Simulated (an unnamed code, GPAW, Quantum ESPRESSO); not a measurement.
# Angle-resolved view of the (001) face of hcp Zn (4-atom slab), part 6 of 7

Aim: the bands that angle-resolved photoemission would see on the (001) face of hcp Zn (4-atom slab), and the vacuum level.

unnamed code, Quantum ESPRESSO 7.5 and GPAW 26.7.0; DFT, PBE, plane-wave PAW, default files, scalar-relativistic (the session's first sound run).

So far, work function, upper face (eV): step 3 (relaxing the atoms, PBE) 3.85; step 4 (bands by layer, PBE) 4.14; step 6 (Quantum ESPRESSO: planar potential) 4.14.

### Step 9. GPAW, plane waves

This step: DFT, PBE, PAW datasets of GPAW, plane waves, scalar-relativistic (GPAW 26.7.0).

GPAW, with its own PAW datasets and plane waves, is a further check on the main run's cell.

Input file run.py:

```python
import json
import numpy as np
from ase import Atoms
from ase.parallel import paropen
from gpaw import GPAW, PW, FermiDirac, Mixer, MixerDif, setup_paths

atoms = Atoms(['Zn', 'Zn', 'Zn', 'Zn'],
              cell=[[2.67, 0.0, 0.0], [-1.335, 2.312288, 0.0], [0.0, 0.0, 23.449]],
              scaled_positions=[[0.333333, 0.666667, 0.658834], [0.666667, 0.333333, 0.552945], [0.333333, 0.666667, 0.447055], [0.666667, 0.333333, 0.341166]],
              pbc=(True, True, True))
params = dict(mode=PW(420),
              xc='PBE',
              kpts={'size': (18, 18, 1), 'gamma': True},
              occupations=FermiDirac(0.05),
              nbands=-8,
              maxiter=200,
              txt='gs.txt',
              mixer=Mixer(0.05, 8, 80))
atoms.calc = calc = GPAW(**params)
atoms.get_potential_energy()
ef = calc.get_fermi_level()
nk, ns = len(calc.get_ibz_k_points()), calc.get_number_of_spins()
out = dict(free=atoms.get_potential_energy(force_consistent=True), ef=ef, nel=calc.get_number_of_electrons(), cell=atoms.cell[:], frac=atoms.get_scaled_positions(wrap=False),
           eig=[[calc.get_eigenvalues(k, s) for k in range(nk)] for s in range(ns)], forces=atoms.get_forces(apply_constraint=False))
out['v'] = calc.get_electrostatic_potential().mean(axis=(0, 1))
out['site_potential'] = calc.get_atomic_electrostatic_potentials()
dos = calc.dos(shift_fermi_level=False)
e = ef + np.arange(-30, 12, 0.05)
out['e'], out['dos'] = e - ef, dos.raw_dos(e, width=0.15)
kpts = [[0.333333, 0.333333, 0.0], [0.316667, 0.316667, 0.0], [0.3, 0.3, 0.0], [0.283333, 0.283333, 0.0], ..., [0.35, 0.3, 0.0]]  # list cut here
bands = calc.fixed_density(kpts=kpts, symmetry='off', txt='bands.txt', convergence={'bands': -2})
out['band_e'] = [[bands.get_eigenvalues(k, s) for k in range(len(kpts))] for s in range(ns)]
bands.write('bands.gpw', mode='all')
with paropen('out.json', 'w') as f:
    json.dump(out, f, default=lambda a: a.tolist())
```

Launch:

```console
OMP_NUM_THREADS=1 mpirun -n 8 gpaw python run.py > run.log
```

Numbers of over 12 decimals in the logs are rounded to 6 here.

What it wrote:

```text
__  _  _
 | _ |_)|_||  |
 |__||  | ||/\| - 26.7.0

units:  Angstrom and eV
cores:  8
OpenMP: True

Versions:

Paths:

Git-hashes:

OMP_NUM_THREADS: 1

Environment variables:
  GPAW_CPUPY:          False
  GPAW_DEBUG:          False
  GPAW_MPI_BACKEND:    cgpaw
  GPAW_MPI_OPTIONS:    None
  GPAW_NO_C_EXTENSION: False
  GPAW_NO_GPU_MPI:     False
  GPAW_TRACE:          False
  GPAW_USE_GPUS:       False

Input parameters:
  mode=PW(ecut=420.0),
  kpts=MonkhorstPack(size=(18, 18, 1), gamma=True),
  maxiter=200,
  mixer=Pulay(name='pulay', nmaxold=8, beta=0.05, weight=80, sigma=0.015, g_ss=None),
  nbands=-8,
  occupations=Occupations(name='fermi-dirac', width=0.05, fixmagmom=False),
  xc=XC(name='PBE')

Diagonalizing LCAO Hamiltonian
Converting LCAO to pw mode

        Zn

          Zn

        Zn

          Zn

Atoms  # Å, Bohr magnetons
|   | symbol |         x |        y |         z |    initial magnetic moments |
|---|--------|-----------|----------|-----------|-----------------------------|
| 0 |     Zn | -0.000001 | 1.541526 | 15.448998 | ( 0.0000,  0.0000,  0.0000) |
| 1 |     Zn |  1.335001 | 0.770762 | 12.966007 | ( 0.0000,  0.0000,  0.0000) |
| 2 |     Zn | -0.000001 | 1.541526 | 10.482993 | ( 0.0000,  0.0000,  0.0000) |
| 3 |     Zn |  1.335001 | 0.770762 |  8.000002 | ( 0.0000,  0.0000,  0.0000) |

Unit cell  # Å
| periodic |         x |        y |         z |   lengths |     angles |
|----------|-----------|----------|-----------|-----------|------------|
|      yes |  2.670000 | 0.000000 |  0.000000 |  2.670000 |  90.000000 |
|      yes | -1.335000 | 2.312288 |  0.000000 |  2.670000 |  90.000000 |
|      yes |  0.000000 | 0.000000 | 23.449000 | 23.449000 | 119.999998 |

Number of symmetries: 2
Symmetry operations  # r_c * U_cc + t_c -> r_c
|   | kind |            matrix            |
|---|------|------------------------------|
| 0 |  E   |  1, 0, 0,  0, 1, 0,  0, 0, 1 |
| 1 |  i   | -1, 0, 0,  0,-1, 0,  0, 0,-1 |

BZ-sampling:
  Number of BZ points: 324
  Number of IBZ points: 164

  Monkhorst-Pack size: [18, 18, 1]
  Monkhorst-Pack shift: [0.027778, 0.027778, 0.0]

K-points  # in reciprocal-cell coordinates
|     |                                coordinates |     weight |
|-----|--------------------------------------------|------------|
|   0 | ( -0.00000000,  -0.00000000,   0.00000000) | 0.00308642 |
|   1 | ( -0.00000000,   0.05555556,   0.00000000) | 0.00617284 |
|   2 | ( -0.00000000,   0.11111111,   0.00000000) | 0.00617284 |
|   3 | ( -0.00000000,   0.16666667,   0.00000000) | 0.00617284 |
|   4 | ( -0.00000000,   0.22222222,   0.00000000) | 0.00617284 |
|   5 | ( -0.00000000,   0.27777778,   0.00000000) | 0.00617284 |
|   6 | ( -0.00000000,   0.33333333,   0.00000000) | 0.00617284 |
|   7 | ( -0.00000000,   0.38888889,   0.00000000) | 0.00617284 |
|   8 | ( -0.00000000,   0.44444444,   0.00000000) | 0.00617284 |
|   9 | ( -0.00000000,   0.50000000,   0.00000000) | 0.00308642 |
| ... |                                            |            |
| 163 | (  0.50000000,   0.50000000,   0.00000000) | 0.00308642 |

Plane wave coefficients: 2893
Cutoff: 420.0 eV

Spin-components: 1 (collinear spins)
Bands:           32
Projectors:      24
Spin-degeneracy: 2
Datatype:        complex128

  Storage: CPU
  Wave functions: 242_919_424 bytes (30_364_928 per core)
  Projectors: 144_233_408 bytes (18_029_176 per core)

Parallelization:
  kpt:    8
  domain: 1
  band:   1

Density:
  Valence electrons: 48.0
  Components: 1
  Grid points: [ 14  14 112]
  Charge: 0.0  # |e|

Potential:
  Grid points: [ 14  14 112]

species:
  Zn:
    name:    Zinc
    Z:       30.0
    valence: 12
    core:    18
    charge:  0.0  # [|e|]
    file:    Zn.PBE.gz
    compensation charges:
      type: gauss
      rc: 0.37  # [Å]
      lmax: 2
    cutoffs:
      filter: 2.14  # [Å]
      core: 2.28  # [Å]
    projectors
    | kind |    occ | energy [eV] | rcut [Å] |
    |------|--------|-------------|----------|
    |   4s |  2.000 |      -5.977 |    1.286 |
    |   4p |  0.000 |      -1.117 |    1.270 |
    |   3d | 10.000 |     -10.142 |    1.180 |
    |    s |        |      21.234 |    1.286 |
    |    p |        |      26.095 |    1.270 |
    |    d |        |      17.070 |    1.180 |

    Using partial waves for Zn as LCAO basis

Reference energy: -195445.306612  # eV

eigensolver:
  PPCG
  Converge bands: occupied
  niter=2

density mixing:
  Pulay-Mixer
  Linear mixing parameters: 0.05
  Old densities: 8
  Fourier metric: weight=80, sigma=0.015

occupation numbers:
  Fermi-Dirac:
    width: 0.0500  # eV

poisson solver:
  ecut: 3360.0  # eV

xc functional:
  name: PBE with 2 nearest neighbor stencil

convergence criteria:
- Maximum [total energy] change in last 3 cyles: 0.0005 eV / valence electron
- Maximum integral of absolute [dens]ity change: 0.0001 electrons / valence electron
- Maximum integral of absolute [eigenst]ate change: 4e-08 eV^2 / valence electron
maximum number of iterations: 200

SCF iterations
|iter     |      energy | eigst |  dens |
|---------|-------------|-------|-------|
|iter:   1|   -4.688339 | +0.15 |       |
|iter:   2|   -4.613360 | -1.75 | -1.40 |
|iter:   3|   -4.403469 | -1.43 | -1.45 |
|iter:   4|   -4.411687 | -2.65 | -1.75 |
|iter:   5|   -4.407154c| -3.51 | -1.82 |
|iter:   6|   -4.411848c| -3.26 | -1.96 |
|iter:   7|   -4.411519c| -4.23 | -2.85 |
|iter:   8|   -4.411647c| -4.84 | -2.97 |
|iter:   9|   -4.411743c| -5.66 | -3.17 |
|iter:  10|   -4.411658c| -4.58 | -3.24 |
|iter:  11|   -4.411665c| -5.91 | -3.96 |
|iter:  12|   -4.411669c| -6.38 | -4.17c|
|iter:  13|   -4.411669c| -7.31 | -4.56c|
|iter:  14|   -4.411669c| -7.06 | -4.60c|
|iter:  15|   -4.411669c| -8.38c| -5.06c|

Converged in 15 steps
Energy contributions relative to reference atoms: (reference = -195445.306612)

Energy contributions:
  Kinetic:          -7.666842
  Coulomb:          12.867416
  Zero:             -0.064416
  External:          0.000000
  Xc:               -9.544128
  Entropy:          -0.007396
  Spinorbit:         0.000000
  ----------------------------
  Free energy:      -4.415368
  Extrapolated:     -4.411669

dipole moment: (-0.000000, -0.000000, -0.000003)  # |e|*Ang

Fermi level: 0.340
Eigenvalues  # (at kpt = [-0.000, -0.000, 0.000])
| band index |      eig [eV] | occ [0-2] |
|------------|---------------|-----------|
|          0 |        -9.540 |     2.000 |
|        ... |               |           |
|         17 |        -6.634 |     2.000 |
|         18 |        -6.464 |     2.000 |
|         19 |        -6.464 |     2.000 |
|         20 |        -6.461 |     2.000 |
|         21 |        -6.461 |     2.000 |
|         22 |        -6.181 |     2.000 |
|         23 |        -4.152 |     2.000 |
|         24 |        -1.951 |     2.000 |
|         25 |         1.035 |     0.000 |
|         26 |         3.432 |     0.000 |
|         27 |         4.400 |     0.000 |
|         28 |         4.613 |     0.000 |
|         29 |         6.109 |     0.000 |
|         30 |         6.410 |     0.000 |
|         31 |         8.809 |     0.000 |

No gap
No difference between direct/indirect transitions

Forces  # eV/Ang
|        x |        y |        z |
|----------|----------|----------|
| -0.00000 |  0.00000 | -0.05421 |  # Zn   0
|  0.00000 | -0.00000 | -0.08539 |  # Zn   1
| -0.00000 |  0.00000 |  0.08539 |  # Zn   2
|  0.00000 | -0.00000 |  0.05421 |  # Zn   3

```

This step gave:

```yaml
free_energy: -4.415 eV
fermi_energy: 0.3404 eV
work_function_upper_face: 4.145 eV
work_function_lower_face: 4.145 eV
dos_at_the_fermi_level: 0.892 states/eV/cell
```

A(k,E), total over k along the path and E. Zero: Fermi level.

Ten even steps from '0' (0.1 eV⁻¹) to '9' (16.1 eV⁻¹), each cell a mean:
```
110000000000000000000000000101
110000000000000000000010011001
100000000000000000000001110001
100000000000000000000000000011
000000000000000000000000000110
000000000000000000000000001110
000000000000000000000000011100
000000000000000000000001111000
000000000000000000000001110000
000000000000000000000001100000
000000000000000000000000000000
000000000000000000000000000000
000000000000000000000000000000
000000000000000000000000000000
000000000000000000000000000000
000000000000000000000000000000
000000000000000000000000000000
000000000000000010010000000000
000001110111111100111111110000
333333444444554444455666655433
998887889999899999987766677899
998888887777777777654444446789
```
Columns: k along the path (Å⁻¹) from 0 to 3.71; rows upwards: E (eV) from -7.7 to 1.82.

Peaks of A(k,E) at the labelled points: for each region the eleven nearest the zero at most, each over 6 % of that point's highest, and the highest may be left out; weight and spread sum the levels within three half widths or 0.3 eV, so near peaks share levels. Peaks of the spectral function, the first 40 of 47 rows:

```csv
point,weight on,E (eV),A (1/eV),weight near the peak,rms spread of levels (eV)
K,total,-7.58,16.21,15,0.202
K,total,-7.22,18.2,17,0.241
K,total,0.44,5.192,3,0.098
K,total,1.32,5.002,3,0.132
K,top,-7.2,6.942,5.66,0.218
K,top,0.44,0.988,0.555,0.099
K,top,1.32,1.961,1.201,0.132
K,middle,-7.6,8.827,5.902,0.146
K,middle,-6.96,4.042,3.231,0.191
K,middle,0.44,3.215,1.89,0.097
K,middle,1.32,1.079,0.597,0.133
Γ,total,-7.44,15.6,12,0.174
Γ,total,-7.28,15.79,14,0.208
Γ,total,-7.04,14.18,15,0.241
Γ,total,-4.5,2.263,1,0
Γ,total,-2.3,2.171,1,0
Γ,total,0.7,2.15,1,0
Γ,top,-7.26,5.426,3.279,0.163
Γ,top,-6.82,5.069,4.714,0.244
Γ,top,-4.5,0.779,0.346,0
Γ,top,-2.3,0.827,0.383,0
Γ,top,0.7,0.757,0.353,0
Γ,middle,-7.48,9.374,6.017,0.194
Γ,middle,-7.04,6.702,5.209,0.23
Γ,middle,-4.5,0.705,0.307,0
Γ,middle,0.7,0.625,0.29,0
M,total,-6.88,14.41,12,0.227
M,total,-2.38,2.444,1,0
M,total,-1.88,2.689,2,0.214
M,total,-1.44,3.171,3,0.269
M,total,0.72,2.901,2,0.114
M,total,0.88,2.906,2,0.114
M,top,-7.54,2.41,2.64,0.288
M,top,-6.88,4.729,3.693,0.227
M,top,-6.54,2.959,3.017,0.174
M,top,-2.38,0.452,0.174,0
M,top,-1.86,0.519,0.587,0.188
M,top,-1.44,1.29,1.009,0.217
M,top,-1.28,1.26,0.857,0.11
M,top,0.72,1.034,0.703,0.114
```

The planar mean, electrostatic potential oscillates, so the rows of the table below give means over windows of 1 Å about each position, cut where the curve ends. Its maxima inside the range that stand out by 2 % of the span (Å: eV): 9.2: 0.868, 11.7: 0.885, 14.2: 0.868. Its minima: 8.0: -16.7, 10.5: -17.0, 13.0: -17.0, 15.5: -16.7.

From the Fermi level. The planar mean, electrostatic potential by z; means over each step:

```csv
z (Å),"planar mean, electrostatic potential (eV)"
0,4.14
1,4.14
2,4.14
3,4.14
4,4.14
5,4.12
6,3.82
7,-0.183
8,-13.0
9,-1.22
10,-8.41
11,-7.88
12,-1.53
13,-13.2
14,-0.969
15,-8.88
16,-6.88
17,3.08
18,4.07
19,4.14
20,4.14
21,4.14
22,4.14
23,4.14
```

DOS against E, zero at the Fermi level; read off at these points:

```csv
E (eV),DOS (states/eV/cell)
-10.5,0
-10.0,0.0385
-9.5,0.243
-9.0,0.392
-8.5,0.811
-8.0,13.2
-7.5,26.3
-7.0,37.3
-6.5,3.92
-6.0,0.675
-5.5,0.873
-5.0,1.03
-4.5,0.895
-4.0,1.01
-3.5,1.26
-3.0,0.701
-2.5,1.47
-2.0,1.04
-1.5,1.55
-1.0,1.49
-0.5,0.975
0.0,0.898
0.5,0.945
1.0,1.51
1.5,1.54
2.0,2.00
2.5,1.55
3.0,1.83
3.5,1.68
4.0,1.96
```

Levels are drawn here with a half width of 0.15 eV, so heights of A(k,E) don't compare between steps with other widths.

[end of part 6 of 7]

[Logs are printed without paths, hosts, clocks, repeated set-up lines and the standing remarks that a program may print on its own settings, such as how far it seeks lower states.]

[Hosts, paths, dates, database ids (printed as entryN), source tags and the programs' standing remarks are cut or masked in the printed files.]

[Maps of the electrostatic potential energy from the unnamed code leave out the sawtooth potential of an applied field or a dipole correction, so their vacuum need not be flat; work functions include it.]
